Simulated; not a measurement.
# Magnetic state of Gd (Gadolinium) from several starts

Wanted: the moments of Gd (Gadolinium) and the energy of each order that was tried.

Calculated with an electronic-structure code; PBEsol with U = 6 eV on Gd f; plane-wave spin-polarised DFT, collinear, default PAW files, self-consistent single point.

### 1. Starting point

Symmetry: P6_3/mmc, No. 194, hexagonal system. Conventional cell: a = 3.636 Å, b = 3.636 Å, c = 5.783 Å, α = 90.00°, β = 90.00°, γ = 120.00°. Nearest to Gd lie 12 Gd at 3.57 to 3.64 Å.

Structure file:

```cif
data_structure
_symmetry_space_group_name_H-M 'P 1'
_symmetry_Int_Tables_number 1
_cell_length_a 3.6360
_cell_length_b 3.6360
_cell_length_c 5.7826
_cell_angle_alpha 90.000
_cell_angle_beta 90.000
_cell_angle_gamma 120.000
_cell_volume 66.21
loop_
_atom_site_label
_atom_site_type_symbol
_atom_site_fract_x
_atom_site_fract_y
_atom_site_fract_z
_atom_site_occupancy
Gd1 Gd 0.33333 0.66667 0.25000 1
Gd2 Gd 0.66667 0.33333 0.75000 1
```

### 2. Start 1: ferro ++

A self-consistent run from these starting moments shows which magnetic state they lead to.

All moments start parallel, the simplest order.

input.yaml

```yaml
crystal:
  lattice:
    - [3.636, 0.0, 0.0]
    - [-1.818, 3.1488683682, 0.0]
    - [0.0, 0.0, 5.7826]
  atoms:
    - { symbol: Gd, position: [0.3333333333, 0.6666666667, 0.25], spin: 7.0 }
    - { symbol: Gd, position: [0.6666666667, 0.3333333333, 0.75], spin: 7.0 }
magnetization:
  spin_polarized: true
kpoints:
  mp_grid: { grid: [12, 12, 8] }
hamiltonian:
  xc: pbesol
  hubbard:
    sites: [{ species: Gd, l: f, u_eff: 6.0 }]
    projectors: ortho-atomic
scf:
  occupations: { method: fermi_dirac, width: 0.15 }
  lower_state_search: "off"
checkpoint:
  write: ground.run
  compress: false
  write_wavefunctions: false
  write_every: 100000
```

Started as:

```
dft run input.yaml --threads 4 --pin off --max-ram 8192MiB --backend cpu --events-out ev --progress --plain --runs-dir out
```

Numbers of over 12 decimals in the logs are rounded to 6 here.

The log of the run:

```text
band count auto-derived: 31, from the close of a first SCF at 30 (N_el = 36.0; filled up to band 18; 30 by the electrons, moments and atoms)
Engine: dft, aarch64-unknown-linux-gnu
Pseudopotentials: kind: paw
Pseudopotential: Gd, paw, valence charge 18, recommended cutoff 420 eV (normal), Gd.paw
Functional definition: PBEsol
  exchange = pbesol_x
  correlation = pbesol_c
Crystal: 2 atoms, lattice volume = 66.207 Å³
Basis set: ecut = 420 eV, 1291 PW (Γ)
Bands: 30, of which v1, the nominal top of the filled ones, is band 18 counted from 1 (17 counted from 0)
Symmetry: 24 space group operations
Space group: P63/mmc (ITA 194), of the structure as read, at distance tolerance 4.0e-5 Å
Magnetic group: BNS 194.263 (UNI 1493), of the structure as read, at distance tolerance 4.0e-5 Å
k-points: 95 of 1152
Non-local potential: Gd, projectors of the file, l = 0: 3, l = 1: 2, l = 2: 2, l = 3: 3
PAW form: soft (Blöchl's): semilocal exchange-correlation on the pseudo side does not see the compensation charge
PAW frozen core: Gd, regenerated for the run's functional, and the local potential with it (the file was generated under x = pbe(κ = 0.804, μ = 0.219515), c = pbe(β = 0.066725))
PAW one-centre angular grid: Gd, 590 points (default); XC on 64 Gauss nodes
Initial density: superposition of atomic densities (chi_scale 0.1, normalization cell)
Starting moments: Σ|m| = 14 μB on 2 of 2 sites
Initial wavefunctions: pseudopotential atomic-orbital guess
Functional: x = pbesol(κ = 0.804, μ = 0.123457), c = pbesol(β = 0.046)
SCF iter   1: F=—  HF=-18450.969643 eV  |F-HF|=—  |Δ(HF+E_count)|=         —  Δρ=3.00e-1 (↑2.36e-1 ↓3.00e-1)  dr2=2.58e0  dr2_m=4.36e1  M=16.282 μB ∫|m|=16.282 μB  β_m=1.00  ethr=3.10e-3  ⟨swp⟩=4.9  Hψ=19404  notcnv=0
preconditioner: auto → Kerker (q_TF=auto, 2.465 Å⁻¹)  [metal: Δε(μ)=0.017 eV  Ē_g=13.396 eV  σ=0.150 eV  W_gap=0.03  n_scr=22 (ndim 8)  ℏωp=25.8 eV  f_vac=0.000  D(μ)=2.40/eV (n_scr^D=22)]
spin=Collinear: Kerker preconditioning applied to the charge; magnetization (m = ρ↑ − ρ↓) channel mixes plain (no charge-response kernel on spin).
SCF iter   2: F=—  HF=-18442.103270 eV  |F-HF|=—  |Δ(HF+E_count)|=    8.87e0  Δρ=4.16e-2 (↑9.71e-3 ↓4.16e-2)  dr2=1.07e0  dr2_m=2.86e-1  M=15.883 μB ∫|m|=15.883 μB  β_m=0.30  ethr=3.10e-3  ⟨swp⟩=2.6  Hψ=14631  notcnv=0
SCF iter   3: F=—  HF=-18450.083461 eV  |F-HF|=—  |Δ(HF+E_count)|=    7.98e0  Δρ=2.04e-2 (↑2.00e-2 ↓2.04e-2)  dr2=5.77e-2  dr2_m=2.38e-1  M=15.819 μB ∫|m|=15.819 μB  β_m=0.30  ethr=2.97e-3  ⟨swp⟩=2.8  Hψ=13057  notcnv=0
SCF iter   4: F=—  HF=-18453.044459 eV  |F-HF|=—  |Δ(HF+E_count)|=    2.96e0  Δρ=1.33e-2 (↑1.33e-2 ↓1.25e-2)  dr2=1.99e-2  dr2_m=9.80e-2  M=15.744 μB ∫|m|=15.744 μB  β_m=0.30  ethr=1.60e-4  ⟨swp⟩=2.5  Hψ=13700  notcnv=0
SCF iter   5: F=—  HF=-18454.507907 eV  |F-HF|=—  |Δ(HF+E_count)|=    1.46e0  Δρ=1.20e-2 (↑1.20e-2 ↓7.23e-3)  dr2=6.83e-3  dr2_m=5.59e-2  M=15.689 μB ∫|m|=15.689 μB  β_m=0.30  ethr=5.51e-5  ⟨swp⟩=2.5  Hψ=12403  notcnv=0
SCF iter   6: F=—  HF=-18455.143407 eV  |F-HF|=—  |Δ(HF+E_count)|=   6.35e-1  Δρ=9.14e-3 (↑9.14e-3 ↓5.30e-3)  dr2=7.23e-3  dr2_m=3.14e-2  M=15.650 μB ∫|m|=15.650 μB  β_m=0.30  ethr=1.90e-5  ⟨swp⟩=2.3  Hψ=12633  notcnv=0
SCF iter   7: F=—  HF=-18455.467244 eV  |F-HF|=—  |Δ(HF+E_count)|=   3.24e-1  Δρ=5.07e-3 (↑5.07e-3 ↓4.24e-3)  dr2=4.69e-4  dr2_m=1.31e-2  M=15.614 μB ∫|m|=15.614 μB  β_m=0.30  ethr=1.90e-5  ⟨swp⟩=2.0  Hψ=11017  notcnv=0
SCF iter   8: F=—  HF=-18455.630447 eV  |F-HF|=—  |Δ(HF+E_count)|=   1.63e-1  Δρ=3.19e-3 (↑3.19e-3 ↓3.00e-3)  dr2=1.04e-4  dr2_m=5.77e-3  M=15.587 μB ∫|m|=15.587 μB  β_m=0.30  ethr=1.30e-6  ⟨swp⟩=2.0  Hψ=10968  notcnv=0
SCF iter   9: F=—  HF=-18455.714014 eV  |F-HF|=—  |Δ(HF+E_count)|=   8.36e-2  Δρ=2.35e-3 (↑1.63e-3 ↓2.35e-3)  dr2=4.45e-4  dr2_m=2.33e-3  M=15.565 μB ∫|m|=15.565 μB  β_m=0.30  ethr=2.89e-7  ⟨swp⟩=3.0  Hψ=13659  notcnv=0
SCF iter  10: F=—  HF=-18455.754889 eV  |F-HF|=—  |Δ(HF+E_count)|=   4.09e-2  Δρ=1.75e-3 (↑1.75e-3 ↓1.52e-3)  dr2=7.49e-5  dr2_m=1.60e-3  M=15.550 μB ∫|m|=15.550 μB  β_m=0.30  ethr=2.89e-7  ⟨swp⟩=2.9  Hψ=11441  notcnv=0
[...]
SCF iter  12: F=—  HF=-18455.786458 eV  |F-HF|=—  |Δ(HF+E_count)|=   1.07e-2  Δρ=1.40e-3 (↑1.40e-3 ↓7.91e-4)  dr2=4.81e-4  dr2_m=6.19e-4  M=15.526 μB ∫|m|=15.526 μB  β_m=0.30  ethr=2.08e-7  ⟨swp⟩=2.0  Hψ=9147  notcnv=0
Mixer restart at iter 12: flushing history
spin-set hold released at iteration 12 (site moments contracting): the magnetisation degrees of freedom join the quasi-Newton model from the next iteration; the mixer history was flushed
SCF iter  13: F=—  HF=-18455.790823 eV  |F-HF|=—  |Δ(HF+E_count)|=   4.36e-3  Δρ=8.31e-4 (↑8.31e-4 ↓5.86e-4)  dr2=1.14e-4  dr2_m=2.75e-4  M=15.516 μB ∫|m|=15.516 μB  β_m=0.57  ethr=2.08e-7  ⟨swp⟩=2.3  Hψ=10991  notcnv=0
SCF iter  14: F=—  HF=-18455.795653 eV  |F-HF|=—  |Δ(HF+E_count)|=   4.83e-3  Δρ=2.12e-4 (↑2.12e-4 ↓2.10e-4)  dr2=1.91e-5  dr2_m=2.12e-5  M=15.493 μB ∫|m|=15.493 μB  β_m=0.56  ethr=2.08e-7  ⟨swp⟩=2.0  Hψ=10967  notcnv=0
SCF iter  15: F=—  HF=-18455.795747 eV  |F-HF|=—  |Δ(HF+E_count)|=   9.48e-5  Δρ=1.16e-4 (↑1.16e-4 ↓1.15e-4)  dr2=3.61e-6  dr2_m=7.58e-6  M=15.487 μB ∫|m|=15.487 μB  β_m=0.78  ethr=5.30e-8  ⟨swp⟩=2.5  Hψ=9339  notcnv=0
SCF iter  16: F=—  HF=-18455.795772 eV  |F-HF|=—  |Δ(HF+E_count)|=   2.50e-5  Δρ=2.82e-5 (↑2.82e-5 ↓2.58e-5)  dr2=3.45e-7  dr2_m=3.97e-7  M=15.480 μB ∫|m|=15.480 μB  β_m=0.89  ethr=1.00e-8  ⟨swp⟩=2.5  Hψ=9322  notcnv=0
SCF iter  17: F=-18455.795774 eV  HF=-18455.795774 eV  |F-HF|=4.83e-8  |Δ(HF+E_count)|=   1.76e-6  Δρ=7.02e-6 (↑6.57e-6 ↓7.02e-6)  dr2=2.97e-8  dr2_m=2.40e-8  M=15.478 μB ∫|m|=15.478 μB  ethr=2.78e-10  ⟨swp⟩=3.0  Hψ=22412  notcnv=0
SCF 1, on 30 bands, converged in 17 iterations: F = -18455.795774 eV; the run's SCF on all bands comes behind
  greatest PAW one-centre occupation: 0.999 electrons in one spin orbital (limit 2), on the Gd atom at site 1 (counted from 0), in its partial waves of l = 0
The result of the SCF on 30 bands, without forces or a stress, told ahead of the SCF on all bands, whose result is the run's:
SCF converged after 17 iterations
Magnetization: 15.4784 μB (25.7392 up, 10.2608 down)
Absolute magnetization: 15.4784 μB (∫|ρ↑−ρ↓|, with the PAW one-centre terms)
Spin contamination: 0.0137 ħ² per cell (⟨S²⟩ above its minimum at these occupations)
Per-site moments (μB) at R_I (Å): [(7.451886, 1.473869), (7.451886, 1.473869)]
Free energy (F): -18455.795774 eV
Harris-Foulkes:  -18455.795774 eV  (|F-HF|=4.83e-8)
Internal energy: -18455.620743 eV  (E = F + TS)
E sigma→0 (E₀):  -18455.708259 eV
Entropy (-TS):   -0.175031 eV (-87.516 meV/atom)
Fermi energy:    12.176947 eV
--- Per-component energies (eV) ---
  E_band       = -121.358561
  E_kinetic    = 809.424439
  E_local      = -4232.929666  (includes V_loc(G=0)·N_el)
  E_nonlocal   = 576.390960
  E_hartree    = 1740.248899
  E_xc         = -463.793343
  E_vxc        = -505.393640  (∫ρ·V_xc dr)
  E_hubbard    = 0.077655  (on-site DFT+U / exact-exchange correction)
  E_vhub       = -41.837941  (the Hubbard potential's part of the band-sum identity)
  E_paw        = -12690.232738  (= ΣΔE_a)
  E_vpaw       = -207.519023  (= ΣTr[D̂ρ^β])
  E_aug_tail   = 0.000000  (compensation charges beyond the density's cutoff)
  E_ewald      = -4196.129290
  E_core_change = 1.322342  (= ΣΔE_core)
  E_smearing   = -0.175031  (= −TS)
  E_closure    = 0.000000  (closes the sum)
  Σ components = -18455.795774   (vs F -18455.795774, Δ=0.00e0)
--- Band table (eV; the first three rows and the last of 190) ---
  k-point 0 ↑: bands = [... 14 lower, 3.8779, 3.8916, 3.8916, 3.8981, 3.9346, 3.9346, 3.9579, 3.9630, ... 8 higher]
  k-point 1 ↑: bands = [... 14 lower, 3.8846, 3.8923, 3.8923, 3.8970, 3.9389, 3.9389, 3.9581, 3.9628, ... 8 higher]
  k-point 2 ↑: bands = [... 14 lower, 3.8706, 3.8927, 3.9109, 3.9109, 3.9450, 3.9450, 3.9587, 3.9622, ... 8 higher]
  k-point 94 ↓: bands = [... 14 lower, 14.8041, 14.8041, 15.0367, 15.0367, 15.1612, 15.1612, 15.2336, 15.2336, ... 8 higher]
Of that result alone: the search or the solves at the SCF's close seem to have found levels that the self-consistency loop had missed (the run counts 1). By its estimate they hold under 1e-12 electrons; where the run keeps them, the occupations were computed again with them
Bands: 31, of which v1, the nominal top of the filled ones, is band 18 counted from 1 (17 counted from 0)
Initial density: handed on by an earlier stage of this run
Starting moments: Σ|m| = 14 μB on 2 of 2 sites; this step starts from the density that it was given
iter 1 solved again at ethr=1.80e-8 eV; its pass at ethr=3.10e-3 eV (dr2=6.50e-6 eV) is discarded
SCF iter   1: F=—  HF=-18455.795774 eV  |F-HF|=—  |Δ(HF+E_count)|=         —  Δρ=7.03e-6 (↑6.59e-6 ↓7.03e-6)  dr2=3.08e-8  dr2_m=2.39e-8  M=15.478 μB ∫|m|=15.478 μB  β_m=0.30  ethr=1.80e-8  ⟨swp⟩=4.0  Hψ=42928  notcnv=0
preconditioner: auto → Kerker (q_TF=auto, 2.465 Å⁻¹)  [metal: Δε(μ)=0.004 eV  Ē_g=14.673 eV  σ=0.150 eV  W_gap=0.01  n_scr=22 (ndim 8)  ℏωp=25.8 eV  f_vac=0.000  D(μ)=2.25/eV (n_scr^D=22)]
spin=Collinear: Kerker preconditioning applied to the charge; magnetization (m = ρ↑ − ρ↓) channel mixes plain (no charge-response kernel on spin).
SCF iter   2: F=-18455.795774 eV  HF=-18455.795774 eV  |F-HF|=4.25e-8  |Δ(HF+E_count)|=   2.88e-8  Δρ=5.67e-6 (↑5.67e-6 ↓5.67e-6)  dr2=1.71e-8  dr2_m=1.72e-8  M=15.478 μB ∫|m|=15.478 μB  ethr=8.55e-11  ⟨swp⟩=6.0  Hψ=17554  notcnv=0
SCF 2 converged in 2 iterations: F = -18455.795774 eV  dr2 = 1.71e-8
SCF converged after 19 iterations (17 of them on 30 bands)
Magnetization: 15.4783 μB (25.7392 up, 10.2608 down)
Absolute magnetization: 15.4783 μB (∫|ρ↑−ρ↓|, with the PAW one-centre terms)
Spin contamination: 0.0137 ħ² per cell (⟨S²⟩ above its minimum at these occupations)
Per-site moments (μB) at R_I (Å): [(7.451864, 1.473869), (7.451864, 1.473869)]
Free energy (F): -18455.795774 eV
Harris-Foulkes:  -18455.795774 eV  (|F-HF|=4.25e-8)
Internal energy: -18455.620737 eV  (E = F + TS)
E sigma→0 (E₀):  -18455.708255 eV
Entropy (-TS):   -0.175038 eV (-87.519 meV/atom)
Fermi energy:    12.176931 eV
--- Per-component energies (eV) ---
  E_band       = -121.360989
  E_kinetic    = 809.424726
  E_local      = -4232.932868  (includes V_loc(G=0)·N_el)
  E_nonlocal   = 576.391022
  E_hartree    = 1740.251438
  E_xc         = -463.793397
  E_vxc        = -505.393686  (∫ρ·V_xc dr)
  E_hubbard    = 0.077660  (on-site DFT+U / exact-exchange correction)
  E_vhub       = -41.837939  (the Hubbard potential's part of the band-sum identity)
  E_paw        = -12690.232369  (= ΣΔE_a)
  E_vpaw       = -207.519910  (= ΣTr[D̂ρ^β])
  E_aug_tail   = 0.000000  (compensation charges beyond the density's cutoff)
  E_ewald      = -4196.129290
  E_core_change = 1.322342  (= ΣΔE_core)
  E_smearing   = -0.175038  (= −TS)
  E_closure    = 0.000000  (closes the sum)
  Σ components = -18455.795774   (vs F -18455.795774, Δ=0.00e0)
--- Band table (eV; the first three rows and the last of 190) ---
  k-point 0 ↑: bands = [... 14 lower, 3.8778, 3.8915, 3.8915, 3.8979, 3.9344, 3.9344, 3.9578, 3.9628, ... 9 higher]
  k-point 1 ↑: bands = [... 14 lower, 3.8844, 3.8922, 3.8922, 3.8968, 3.9388, 3.9388, 3.9580, 3.9627, ... 9 higher]
  k-point 2 ↑: bands = [... 14 lower, 3.8705, 3.8926, 3.9108, 3.9108, 3.9449, 3.9449, 3.9585, 3.9621, ... 9 higher]
  k-point 94 ↓: bands = [... 14 lower, 14.8041, 14.8041, 15.0366, 15.0366, 15.1610, 15.1610, 15.2335, 15.2335, ... 9 higher]
Occupation matrices written to <dir>
```

The job ended after 11 s (4 threads of Arm Neoverse V2, shared host; peak memory 0.6 GiB; 41 s of CPU time).

Site moment by atom:

```
atom  site moment (μB)
 Gd1              7.45
 Gd2              7.45
```

The run ends ferromagnetic, with moments up to 7.45 μB.

[end of part 1 of 2]

[Logs and program files are shortened in this print: banners, set-up blocks, solver, clock and traceback lines can be left out without a mark of their own.]

[Logs are printed without paths, hosts, clocks, repeated set-up lines and the standing remarks that a program may print on its own settings, such as how far it seeks lower states.]

[Hosts, paths, dates, database ids (printed as entryN), source tags and the programs' standing remarks are cut or masked in the printed files.]

[Where a cell is said to come from a database of computed structures, the database is the Materials Project.]
